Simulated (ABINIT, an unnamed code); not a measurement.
# HCl (Imm2): bands and cutoff in G0W0 with ABINIT, part 2 of 2

Aim: raise bands and screening cutoff together for HCl (Imm2) and follow gap.

ABINIT 10.8.3; LDA and many-body steps on it, plane waves. Known limits of the many-body steps: not at the basis limit; coarse k mesh.

So far. Step 3 (Screening, 4×4×4 mesh, 23 bands, screening to 76.2 eV): Local fields lower ε∞ by 16 %. On a Γ-centred mesh this coarse the value itself is usually too large, while a short band sum pulls it down. Step 4 (23 bands, 76.2 eV): The gap on the mesh goes from 4.80 eV to 8.98 eV, a correction of +4.18 eV.

**6. 68 bands, 141.5 eV**

This step: G0W0 on LDA, plane waves, norm-conserving pseudopotentials.

run.abi

```
acell 3*1.0 Angstrom
rprim 
  -2.125369000000 2.874181000000 2.171904000000
  2.125369000000 -2.874181000000 2.171904000000
  2.125369000000 2.874181000000 -2.171904000000
ntypat 2
znucl 1 17
natom 2
typat 1 2
xred 
  0.686524000000 0.686524000000 0.000000000000
  0.981476000000 0.981476000000 0.000000000000
pp_dirpath "pseudos"
pseudos "H.upf, Cl.upf"
ecut 31
ngkpt 4 4 4
nshiftk 1
shiftk 0 0 0
kptopt 1
chksymbreak 0
istwfk *1
occopt 1
irdwfk 1
optdriver 4
nband 68
gwcalctyp 0
ecutsigx 31
symsigma 1
nkptgw 1
kptgw 
  0.0000000000 0.0000000000 0.0000000000
bdgw 
  3 6
ecuteps 5.2
irdscr 1
ppmodel 1
indata_prefix "in"
outdata_prefix "out"
tmpdata_prefix "tmp"
```

The run is started by

```console
$ OMP_NUM_THREADS=1 mpirun -n 4 abinit run.abi > log
```

Output:

```text
.Version 10.8.3 of ABINIT. v10.8.2 released Aug 2026.

 Symmetries : space group Im m 2 (# 44); Bravais oI (body-center ortho.)
[... echo of the input left out ...]
== DATASET  1 ==================================================================
-   mpi_nproc: 4, omp_nthreads: 1 (-1 if OMP is not activated)

--- !DatasetInfo
iteration_state: {dtset: 1, }
dimensions: {natom: 2, nkpt: 18, mband: 68, nsppol: 1, nspinor: 1, nspden: 1, mpw: 2970, }
cutoff_energies: {ecut:  31.0, pawecutdg:  -1.0, }
electrons: {nelect:   8.00000000E+00, charge:   0.00000000E+00, occopt:   1.00000000E+00, tsmear:   1.00000000E-02, }

 SIGMA: Calculation of the GW corrections

 Based on a program developped by R.W. Godby, V. Olevano, G. Onida, and L. Reining.
 Incorporated in ABINIT by V. Olevano, G.-M. Rignanese, and M. Torrent.
.Using double precision arithmetic ; gwpc =  8

[... cell and pseudopotentials left out ...]
--------------------------------------------------------------------------------

 ==== K-mesh for the wavefunctions ====
 Number of points in the irreducible wedge :    18
[... list of points left out ...]
 Together with  4 symmetry operations and time-reversal symmetry
 yields    64 points in the full Brillouin Zone.

 ==== Q-mesh for screening function ====
 Number of points in the irreducible wedge :    18
[... list of points left out ...]
 Together with  4 symmetry operations and time-reversal symmetry
 yields    64 points in the full Brillouin Zone.

 vcoul_init : cutoff-mode = AUXILIARY_FUNCTION
 q-points for optical limit:   1
     1)      0.000010    0.000020    0.000030
 setmesh: FFT mesh size selected  =    45x   45x   45
          total number of points  =        91125

 Number of electrons calculated from density =    8.0000; Expected =    8.0000
[...]
number of k-points in IBZ                          18
 number of q-points in IBZ                          18
 number of symmetry operations                       4
 number of k-points in BZ                           64
 number of q-points in BZ                           64
 number of frequencies for dSigma/dE                 9
 frequency step for dSigma/dE [eV]                0.25
 number of omega for Sigma on real axis              0
 max omega for Sigma on real axis  [eV]           0.00
 zcut for avoiding poles [eV]                     0.10

 EPSILON^-1 parameters (SCR file):
 dimension of the eps^-1 matrix on file            189
 dimension of the eps^-1 matrix used               189
 number of plane-waves for wavefunctions          2929
 number of bands                                    68
 number of q-points in IBZ                          18
 number of frequencies                               2
 number of real frequencies                          1
 number of imag frequencies                          1

 matrix elements of self-energy operator (all in [eV])

 Perturbative Calculation

--- !SelfEnergy_ee
iteration_state: {dtset: 1, }
kpoint     : [   0.000,    0.000,    0.000, ]
spin       : 1
KS_gap     :    4.804
QP_gap     :    9.116
Delta_QP_KS:    4.312
data: !SigmaeeData |
     Band     E0 <VxcDFT>   SigX SigC(E0)      Z dSigC/dE  Sig(E)    E-E0       E
        3  -4.126 -14.190 -19.043   1.698   0.823  -0.216 -16.785  -2.595  -6.721
        4  -4.116 -14.184 -19.052   1.695   0.823  -0.216 -16.794  -2.610  -6.727
        5   0.687  -7.481  -3.244  -2.297   0.878  -0.139  -5.778   1.702   2.390
        6   4.450  -9.304  -4.337  -2.402   0.864  -0.157  -7.087   2.217   6.667

== END DATASET(S) ==============================================================
================================================================================

 -outvars: echo values of variables after computation  --------
           etotal      0.0000000000E+00
            nband          68
             nkpt          18
          spgroup          44
 [... the other variables as echoed above ...]

 Calculation completed.
```

Numbers from this step:

* G0W0 gap on the points computed: 9.111 eV
* starting gap on the mesh: 4.804 eV
* k of the valence top: 0, 0, 0
* k of the conduction bottom: 0, 0, 0
* Z at the valence top: 0.823
* Z at the conduction bottom: 0.878
* least direct G0W0 gap on the computed points: 9.111 eV

Against G0W0 in ABINIT (4×4×4 mesh, 23 bands, screening to 76.2 eV, Godby-Needs plasmon pole), the gap moves by +0.132 eV.

**7. Screening, 4×4×4 mesh, 162 bands, screening to 217.7 eV**

This step: RPA screening on LDA, plane waves, norm-conserving pseudopotentials.

Changes to run.abi since step 6:

```diff
@@ -23,15 +23,8 @@
 irdwfk 1
-optdriver 4
-nband 68
-gwcalctyp 0
-ecutsigx 31
-symsigma 1
-nkptgw 1
-kptgw 
-  0.0000000000 0.0000000000 0.0000000000
-bdgw 
-  3 6
-ecuteps 5.2
-irdscr 1
-ppmodel 1
+optdriver 3
+nband 162
+ecuteps 8
+inclvkb 2
+awtr 1
+symchi 1
 indata_prefix "in"
```

Output:

```text
.Version 10.8.3 of ABINIT. v10.8.2 released Aug 2026.

 Symmetries : space group Im m 2 (# 44); Bravais oI (body-center ortho.)
[... echo of the input left out ...]
== DATASET  1 ==================================================================
-   mpi_nproc: 4, omp_nthreads: 1 (-1 if OMP is not activated)

--- !DatasetInfo
iteration_state: {dtset: 1, }
dimensions: {natom: 2, nkpt: 18, mband: 162, nsppol: 1, nspinor: 1, nspden: 1, mpw: 2970, }
cutoff_energies: {ecut:  31.0, pawecutdg:  -1.0, }
[...]
--------------------------------------------------------------------------------
[... chi0 elements left out ...]
 For q-point:  0.000010 0.000020 0.000030
  dielectric constant =   1.7841
  dielectric constant without local fields =   2.1176

  Average fulfillment of the sum rule on Im[epsilon] for q-point    1 :     84.20  [%]
[... wings left out ...]
  q-point number  2        q = ( 0.250000, 0.000000, 0.000000) [r.l.u.]
--------------------------------------------------------------------------------
[... chi0 elements left out ...]
  Average fulfillment of the sum rule on Im[epsilon] for q-point    2 :     87.57  [%]

 [... 16 further q-points ...]
```

Numbers from this step:

* ε∞ with local fields, on this mesh, along the program's q direction: 1.784
* the same without local fields: 2.118
* plasma frequency: 14.42 eV
* plane waves in the screening matrix: 371

**8. 162 bands, 217.7 eV**

This step: G0W0 on LDA, plane waves, norm-conserving pseudopotentials.

Changes to run.abi since step 7:

```diff
@@ -23,8 +23,15 @@
 irdwfk 1
-optdriver 3
+optdriver 4
 nband 162
+gwcalctyp 0
+ecutsigx 31
+symsigma 1
+nkptgw 1
+kptgw 
+  0.0000000000 0.0000000000 0.0000000000
+bdgw 
+  3 6
 ecuteps 8
-inclvkb 2
-awtr 1
-symchi 1
+irdscr 1
+ppmodel 1
 indata_prefix "in"
```

Output:

```text
.Version 10.8.3 of ABINIT. v10.8.2 released Aug 2026.

 Symmetries : space group Im m 2 (# 44); Bravais oI (body-center ortho.)
[... echo of the input left out ...]
== DATASET  1 ==================================================================
-   mpi_nproc: 4, omp_nthreads: 1 (-1 if OMP is not activated)

--- !DatasetInfo
iteration_state: {dtset: 1, }
dimensions: {natom: 2, nkpt: 18, mband: 162, nsppol: 1, nspinor: 1, nspden: 1, mpw: 2970, }
cutoff_energies: {ecut:  31.0, pawecutdg:  -1.0, }
[...]
4  -4.116 -14.184 -19.052   1.395   0.819  -0.221 -17.029  -2.845  -6.962
        5   0.687  -7.481  -3.244  -2.413   0.876  -0.141  -5.882   1.598   2.286
        6   4.450  -9.304  -4.337  -2.594   0.861  -0.161  -7.260   2.045   6.494

== END DATASET(S) ==============================================================
================================================================================

 -outvars: echo values of variables after computation  --------
           etotal      0.0000000000E+00
            nband         162
             nkpt          18
          spgroup          44
 [... the other variables as echoed above ...]

 Calculation completed.
```

This step gave:

| Item | Value |
| --- | --- |
| G0W0 gap on the points computed | 9.248 eV |
| starting gap on the mesh | 4.804 eV |
| k of the valence top | 0, 0, 0 |
| k of the conduction bottom | 0, 0, 0 |
| least direct G0W0 gap on the computed points | 9.248 eV |

Against G0W0 in ABINIT (4×4×4 mesh, 68 bands, screening to 141.5 eV, Godby-Needs plasmon pole), the gap moves by +0.137 eV.

**9. The runs together**

```csv
run,mesh,bands,screening cutoff (eV),DFT gap (eV),gap on the mesh (eV),direct (eV),ε∞ used
"23 bands, 76.2 eV",4×4×4,23,76.2,4.804,8.979,8.979,1.78
"68 bands, 141.5 eV",4×4×4,68,141.5,4.804,9.111,9.111,1.78
"162 bands, 217.7 eV",4×4×4,162,217.7,4.804,9.248,9.248,1.78
```

**10. What came out**

* 23 bands, 76.2 eV: 8.979 eV
* 68 bands, 141.5 eV: 9.111 eV
* 162 bands, 217.7 eV: 9.248 eV
* known limits: not at the basis limit; coarse k mesh

What this shows: From the first rung to the last the gap moves by +0.27 eV. The steps are not yet shrinking, so no limit is drawn. In the G0W0 runs levels were corrected at 1 k point alone, so a gap called «on the mesh» is the least over those, and an edge elsewhere would be missed. The 4×4×4 mesh is coarse for this cell, which bears on the long-range parts of exchange and screening.

[Paths, hosts, dates, memory and timing lines, banners, echoed tables and standing remarks are left out of the program output.]

[Logs are printed without paths, hosts, clocks, repeated set-up lines and the standing remarks that a program may print on its own settings, such as how far it seeks lower states.]

[Runs of the session that timed out or met a known fault of the program may be left out.]

[Hosts, paths, dates, database ids (printed as entryN), source tags and the programs' standing remarks are cut or masked in the printed files.]

[G0W0 gaps are taken among the corrected bands and points alone; a level outside them can change the order at an edge.]

[Where the unnamed code stands beside ABINIT at settings called matched, ABINIT's density can come from a denser mesh and the files from another edition; pairs whose starting gaps differed by over 0.03 eV were left out, so agreement reads better than it is.]
